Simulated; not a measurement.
# BaTe: what the settings do to the optical spectrum

Aim: to see which settings the spectrum of BaTe depends on, and what each costs. The cell comes from an older database entry, whose edges can differ from later determinations, mostly by under a per cent.

Method: DFT, PBE, plane-wave PAW, default files, scalar-relativistic, independent-particle optical response without local fields.

The database entry behind the starting cell differs from later determinations by our own check (about 2.5 % short), so it need not match the best structure at ambient conditions.

In doubt: masses and optical values from hybrid runs of this build are listed as unsure, which bears on optical spectra.

## Step 1: The starting structure

The structure is cubic, space group Fm-3m (No. 225). The conventional cell has a = 6.820 Å, b = 6.820 Å, c = 6.820 Å, α = 90.00°, β = 90.00°, γ = 90.00°. Nearest to Ba lie 6 Te at 3.41 Å. Nearest to Te lie 6 Ba at 3.41 Å. Farther neighbours and most contacts between anions are not listed.

As a file:

```cif
data_structure
_symmetry_space_group_name_H-M 'Fm-3m'
_symmetry_Int_Tables_number 225
_cell_length_a 6.8200
_cell_length_b 6.8200
_cell_length_c 6.8200
_cell_angle_alpha 90.000
_cell_angle_beta 90.000
_cell_angle_gamma 90.000
_cell_volume 317.21
loop_
_atom_site_label
_atom_site_type_symbol
_atom_site_symmetry_multiplicity
_atom_site_Wyckoff_symbol
_atom_site_fract_x
_atom_site_fract_y
_atom_site_fract_z
_atom_site_occupancy
Ba1 Ba 4 a 0.00000 0.00000 0.00000 1
Te1 Te 4 b 0.50000 0.00000 0.00000 1
```

## Step 2: Spectrum

The spectrum is a sum over vertical transitions between filled and empty bands at the fixed density, so many empty bands are needed.

Input file input.yaml:

```yaml
crystal:
  lattice:
    - [0.0, 3.41, 3.41]
    - [3.41, 0.0, 3.41]
    - [3.41, 3.41, 0.0]
  atoms:
    - { symbol: Ba, position: [0.0, 0.0, 0.0] }
    - { symbol: Te, position: [0.5, 0.5, 0.5] }
kpoints:
  mp_grid: { grid: [6, 6, 6] }
scf:
  occupations: { method: fixed }
hamiltonian:
  xc: pbe
  pseudopotentials: { kind: paw }
output:
  optics:
    e_range: [0, 20]
    de: 0.05
    sigma: 0.15
    nscf_kmesh: { grid: [8, 8, 8] }
    bands: { spectra_wanted_up_to: 20 }
```

On the command line:

```bash
$ dft run input.yaml --threads 4 --pin off --max-ram 8192MiB --backend cpu --events-out ev --progress --plain --runs-dir out
```

Numbers of over 12 decimals in the logs are rounded to 6 here.

What it wrote:

```text
[...]
Crystal: 2 atoms, lattice volume = 79.304 Å³
Basis set: ecut = 420 eV, 1471 PW (Γ)
Bands: 17, of which v1, the nominal top of the filled ones, is band 13 counted from 1 (12 counted from 0)
[...]
Space group: Fm-3m (ITA 225), of the structure as read, at distance tolerance 4.3e-5 Å
k-points: 16 of 216
[...]
preconditioner: auto → none  [insulator: Δε(μ)=1.403 eV  Ē_g=11.325 eV  n_scr=14 (ndim 8)  ℏωp=15.6 eV  f_vac=0.005  ε∞_Penn≈2.9]
[...]
SCF 1 converged in 7 iterations: F = -12933.041885 eV  dr2 = 8.45e-13
[...]
SCF converged after 7 iterations
Free energy (F): -12933.041885 eV
[...]
Fermi energy:    7.232026 eV
[...]
(head of the table of spectra)
# eps_inf(xx yy zz) = 6.987534 6.987534 6.987534
# eps_inf_bands = all
# eps_inf_summed_bands(xx yy zz) = 6.954382 6.954382 6.954382
# eps_inf_completed(xx yy zz) = 6.987534 6.987534 6.987534
# k_sum = mesh_cells
# eps2_relative_error = 0.0012
# eps_inf_relative_error = 0.0037
# f_sum_n_eff(xx yy zz) = 20.083189 20.083189 20.083189 of n_electrons = 26.000000
# f_sum_n_eff_momentum_only(xx yy zz) = 14.266263 14.266263 14.266263
# n_bands = 52
# n_bands_set_by = photon_energy
# valid_up_to_ev = 25.607168
# evaluated_top_ev = 64.100000
# all_electron_strengths = true
# band_completion = completed
# lanczos_steps = 6
# wanted_up_to_ev = 20.000000
# change_inside_cells = 0.0002 (estimated)
```

The job ended after 5.9 s (4 threads of Intel Xeon 6975P-C (Granite Rapids), shared host; peak memory 0.92 GiB; 22 s of CPU time).

This step gave:

- electronic dielectric constant ε∞, mean over x, y and z (by symmetry where fewer were run): 6.988
- absorption onset, first axis (α over 10⁴ cm⁻¹, or the direct gap if that lies higher): 1.769 eV
- main peak of Im epsilon, first axis: 5.148 eV
- photocurrent from vertical transitions in a film 500 nm thick on a perfect mirror (two passes), AM1.5G, no front reflection, all carriers collected: 20.39 mA/cm²
- least direct gap on the mesh: 1.769 eV
- bands summed: 52
- spectra valid up to: 25.61 eV
- program's estimate of the k-sum error in Im epsilon: 0.12 %
- electrons in the f-sum: 20.08

Im ε, any direction against photon energy; read off at these points:

```
photon energy (eV)  Im ε, any direction
               1.0                    0
               2.0                 2.54
               3.0                 4.56
               4.0                 6.93
               5.0                 9.27
               5.2                 9.39
               6.0                 8.38
               7.0                 4.88
               8.0                 1.80
               9.0                 1.49
              10.0                0.643
              11.0                0.912
              11.2                 1.59
              12.0                0.749
              13.0                0.842
              14.0                 1.03
              15.0                 1.19
              16.0                 1.50
              17.0                 2.50
              17.2                 2.60
              18.0                 2.06
              19.0                0.459
              20.0                0.777
```

The most distinct maxima of the Im ε, any direction lie at 5.15 and 17.25 eV, the highest at 5.15 eV. 

## Step 3: Base functional on a coarse mesh, 6×6×6

To tell the functional's effect from that of the sum over k, the base functional is repeated as a sum at the points of a coarse mesh.

input.yaml, the sections that differ from step 2:

```yaml
kpoints:
  mp_grid: { grid: [4, 4, 4] }
scf:
  occupations: { method: fixed }
  n_extra_bands: 12
output:
  optics:
    e_range: [0, 12]
    de: 0.05
    sigma: 0.2
    nscf_kmesh: { grid: [6, 6, 6] }
    kdotp_interpolation: "off"
    bands: scf
# crystal, hamiltonian: as in step 2
```

What it wrote:

```text
[...]
Crystal: 2 atoms, lattice volume = 79.304 Å³
Basis set: ecut = 420 eV, 1471 PW (Γ)
Bands: 25, of which v1, the nominal top of the filled ones, is band 13 counted from 1 (12 counted from 0)
[...]
k-points: 8 of 64
[...]
SCF 1 converged in 9 iterations: F = -12933.031319 eV  dr2 = 6.13e-12
[...]
SCF converged after 9 iterations
Free energy (F): -12933.031319 eV
[...]
Fermi energy:    7.240056 eV
[...]
(head of the table of spectra)
# eps_inf(xx yy zz) = 6.905947 6.905947 6.905947
# eps_inf_bands = summed_by_request
# eps_inf_summed_bands(xx yy zz) = 6.905947 6.905947 6.905947
# k_sum = mesh_points (output.optics.kdotp_interpolation: off)
# eps_inf_relative_error = 0.0593
# f_sum_n_eff(xx yy zz) = 13.478690 13.478690 13.478690 of n_electrons = 26.000000
# f_sum_n_eff_momentum_only(xx yy zz) = 11.414030 11.414030 11.414030
# n_bands = 25
# valid_up_to_ev = 8.719189
# loss_band_truncation_warned_of = loss_summed_bands_xx loss_summed_bands_yy loss_summed_bands_zz
# evaluated_top_ev = 45.300000
# all_electron_strengths = true
```

Elapsed: 0.98 s, on 4 threads; peak memory 0.47 GiB; 2.8 s of CPU time.

Read-outs, printed or worked out from the files:

```
electronic dielectric constant ε∞, mean over x, y and z (by symmetry where fewer were run) : 6.906
least direct gap on the mesh                                                               : 1.763 eV
bands summed                                                                               : 25
spectra valid up to                                                                        : 8.719 eV
electrons in the f-sum                                                                     : 13.48
```

The sum runs over mesh points 0.27 Å⁻¹ apart with no interpolation, so peaks are partly noise of the mesh and static values carry its error.

The runs together. Im ε against photon energy; read off at these points:

```csv
photon energy (eV),base run,"base functional on a coarse mesh, 6×6×6"
1.00,0,0
1.50,0.00574,0.347
2.00,2.54,3.35
2.50,3.70,4.25
3.00,4.56,4.85
3.50,4.84,4.05
4.00,6.93,5.90
4.50,7.98,10.2
5.00,9.27,8.74
5.15,9.40,10.1
5.25,9.36,11.4
5.50,8.58,7.29
6.00,8.38,7.01
6.50,6.83,6.64
6.70,6.57,9.16
7.00,4.88,4.87
7.50,2.62,2.97
8.00,1.80,1.50
8.50,1.93,1.56
9.00,1.49,-
9.50,1.17,-
10.00,0.643,-
10.50,0.432,-
11.00,0.912,-
11.20,1.59,-
11.50,0.964,-
12.00,0.749,-
12.50,1.14,-
13.00,0.842,-
13.50,1.07,-
14.00,1.03,-
14.50,1.25,-
15.00,1.19,-
15.50,1.25,-
16.00,1.50,-
16.50,1.88,-
17.00,2.50,-
17.25,2.61,-
17.50,2.59,-
18.00,2.06,-
18.50,0.565,-
19.00,0.459,-
19.50,0.613,-
20.00,0.777,-
```

ε∞ goes from 6.99 to 6.91 and the least direct gap goes from 1.77 to 1.76 eV, in 17 % of the base run's time. The lines are 0.2 eV wide here and 0.15 eV there, which moves peaks by itself. This run lacks the estimate for the higher bands; the summed bands alone gave 6.95 in the other.

## Step 4: Hybrid HSE06

With a share of exact exchange the empty bands move up; the electron-hole attraction is still left out at this level.

This step: DFT, HSE06, plane-wave PAW, default files, scalar-relativistic, independent-particle optical response without local fields.

Changes to input.yaml since step 3:

```diff
@@ -14,3 +14,3 @@
 hamiltonian:
-  xc: pbe
+  xc: hse06
   pseudopotentials: { kind: paw }
@@ -22,3 +22,2 @@
     nscf_kmesh: { grid: [6, 6, 6] }
-    kdotp_interpolation: "off"
     bands: scf
```

What it wrote:

```text
[...]
Crystal: 2 atoms, lattice volume = 79.304 Å³
Basis set: ecut = 420 eV, 1471 PW (Γ)
Bands: 25, of which v1, the nominal top of the filled ones, is band 13 counted from 1 (12 counted from 0)
[...]
k-points: 8 of 64
[...]
SCF 3 converged in 7 iterations: F = -12942.658644 eV  dr2 = 8.71e-13
[...]
SCF 4 converged in 2 iterations: F = -12942.658644 eV  dr2 = 2.03e-12
[...]
Free energy (F): -12942.658644 eV
[...]
Fermi energy:    6.747936 eV
[...]
(head of the table of spectra)
# eps_inf(xx yy zz) = 5.474401 5.474401 5.474401
# eps_inf_bands = summed_by_request
# eps_inf_summed_bands(xx yy zz) = 5.474401 5.474401 5.474401
# k_sum = mesh_points (a hybrid's exchange is known at the k-points alone)
# f_sum_n_eff(xx yy zz) = 15.622429 15.622429 15.622429 of n_electrons = 26.000000
# f_sum_n_eff_momentum_only(xx yy zz) = 10.539188 10.539188 10.539188
# n_bands = 25
# valid_up_to_ev = 8.281586
[...]
# evaluated_top_ev = 50.050000
# all_electron_strengths = true
```

Elapsed: 2 min, on 4 threads; peak memory 1.3 GiB.

Numbers from this step:

- electronic dielectric constant ε∞, mean over x, y and z (by symmetry where fewer were run): 5.474
- least direct gap on the mesh: 2.499 eV
- spectra valid up to: 8.282 eV
- electrons in the f-sum: 15.62

The sum runs over mesh points 0.27 Å⁻¹ apart with no interpolation, so peaks are partly noise of the mesh and static values carry its error.

The runs together. The Im ε by photon energy; read off at these points:

```
photon energy (eV)  yardstick  hybrid HSE06
             1.000          0             0
             1.250    0.00269             0
             1.500      0.347             0
             1.750       2.33             0
             2.000       3.35       0.00269
             2.250       1.10         0.289
             2.500       4.25          1.65
             2.650       6.77          2.19
             2.750       5.55          2.41
             3.000       4.85         0.737
             3.250       4.34          2.78
             3.500       4.05          4.81
             3.750       6.42          3.63
             4.000       5.90          3.98
             4.250       5.42          3.23
             4.500       10.2          4.89
             4.550       10.4          5.31
             4.750       9.85          5.40
             5.000       8.74          4.03
             5.250       11.4          6.85
             5.500       7.29          8.72
             5.750       7.21          8.30
             6.000       7.01          7.81
             6.200       8.48          10.6
             6.250       8.21          10.7
             6.500       6.64          5.52
             6.700       9.16          6.05
             6.750       8.85          6.19
             7.000       4.87          6.06
             7.250       2.93          7.65
             7.500       2.97          5.38
             7.750       1.55          7.97
             7.800       1.40          8.19
             8.000       1.50          5.64
             8.250       2.30          3.04
             8.500       1.56             -
```

Against “base functional on a coarse mesh, 6×6×6”: ε∞ goes from 6.91 to 5.47 and the least direct gap goes from 1.76 to 2.50 eV, at 120 times that run's time.

## Step 5: Functional LDA

Another local or semilocal functional on the same cell shows how much of the result is the choice of functional.

This step: DFT, LDA, plane-wave PAW, default files, scalar-relativistic, independent-particle optical response without local fields.

Input file input.yaml:

```yaml
crystal:
  lattice:
    - [0.0, 3.41, 3.41]
    - [3.41, 0.0, 3.41]
    - [3.41, 3.41, 0.0]
  atoms:
    - { symbol: Ba, position: [0.0, 0.0, 0.0] }
    - { symbol: Te, position: [0.5, 0.5, 0.5] }
kpoints:
  mp_grid: { grid: [6, 6, 6] }
scf:
  occupations: { method: fixed }
hamiltonian:
  xc: lda
  pseudopotentials: { kind: paw }
output:
  optics:
    e_range: [0, 20]
    de: 0.05
    sigma: 0.15
    nscf_kmesh: { grid: [8, 8, 8] }
    bands: { spectra_wanted_up_to: 20 }
```

What it wrote:

```text
[...]
Crystal: 2 atoms, lattice volume = 79.304 Å³
Basis set: ecut = 420 eV, 1471 PW (Γ)
Bands: 17, of which v1, the nominal top of the filled ones, is band 13 counted from 1 (12 counted from 0)
[...]
k-points: 16 of 216
[...]
SCF 1 converged in 8 iterations: F = -12610.404057 eV  dr2 = 9.82e-12
[...]
SCF converged after 8 iterations
Free energy (F): -12610.404057 eV
[...]
Fermi energy:    6.959463 eV
[...]
(head of the table of spectra)
# eps_inf(xx yy zz) = 7.317346 7.317346 7.317346
# eps_inf_bands = all
# eps_inf_summed_bands(xx yy zz) = 7.283870 7.283870 7.283870
# eps_inf_completed(xx yy zz) = 7.317346 7.317346 7.317346
# k_sum = mesh_cells
# eps2_relative_error = 0.0014
# eps_inf_relative_error = 0.0037
# f_sum_n_eff(xx yy zz) = 20.098843 20.098843 20.098843 of n_electrons = 26.000000
# f_sum_n_eff_momentum_only(xx yy zz) = 14.268524 14.268524 14.268524
# n_bands = 52
# n_bands_set_by = photon_energy
# valid_up_to_ev = 25.480724
# evaluated_top_ev = 64.000000
# all_electron_strengths = true
# band_completion = completed
# lanczos_steps = 6
# wanted_up_to_ev = 20.000000
# change_inside_cells = 0.0002 (estimated)
```

Run time: 5.9 s. Hardware: 4 threads; peak memory 0.93 GiB.

Read-outs, printed or worked out from the files:

| Quantity | Value |
| --- | --- |
| electronic dielectric constant ε∞, mean over x, y and z (by symmetry where fewer were run) | 7.317 |
| absorption onset, first axis (α over 10⁴ cm⁻¹, or the direct gap if that lies higher) | 1.656 eV |
| main peak of Im epsilon, first axis | 5.166 eV |
| photocurrent from vertical transitions in a film 500 nm thick on a perfect mirror (two passes), AM1.5G, no front reflection, all carriers collected | 23.70 mA/cm² |
| least direct gap on the mesh | 1.656 eV |
| bands summed | 52 |
| spectra valid up to | 25.48 eV |
| program's estimate of the k-sum error in Im epsilon | 0.14 % |
| electrons in the f-sum | 20.10 |

The runs together. Im ε against photon energy; read off at these points:

```
photon energy (eV)  base run  functional LDA
               1.0         0               0
               2.0      2.54            3.15
               3.0      4.56            4.90
               4.0      6.93            7.29
               5.0      9.27            9.51
               5.2      9.39            9.72
               6.0      8.38            8.39
               7.0      4.88            4.64
               8.0      1.80            1.70
               9.0      1.49            1.39
              10.0     0.643           0.559
              11.0     0.912            1.23
              11.2      1.59            1.55
              12.0     0.749           0.723
              13.0     0.842           0.852
              14.0      1.03            1.11
              15.0      1.19            1.21
              16.0      1.50            1.55
              17.0      2.50            2.61
              17.2      2.60            2.60
              18.0      2.06            1.77
              19.0     0.459           0.437
              20.0     0.777           0.758
```

ε∞ goes from 6.99 to 7.32, the least direct gap goes from 1.77 to 1.66 eV, the onset goes from 1.77 to 1.66 eV and the main peak goes from 5.15 to 5.17 eV, at about the same cost.

(Continued in part 2 of 2.)

[Logs are printed without paths, hosts, clocks, repeated set-up lines and the standing remarks that a program may print on its own settings, such as how far it seeks lower states.]

[Hosts, paths, dates, database ids (printed as entryN), source tags and the programs' standing remarks are cut or masked in the printed files.]
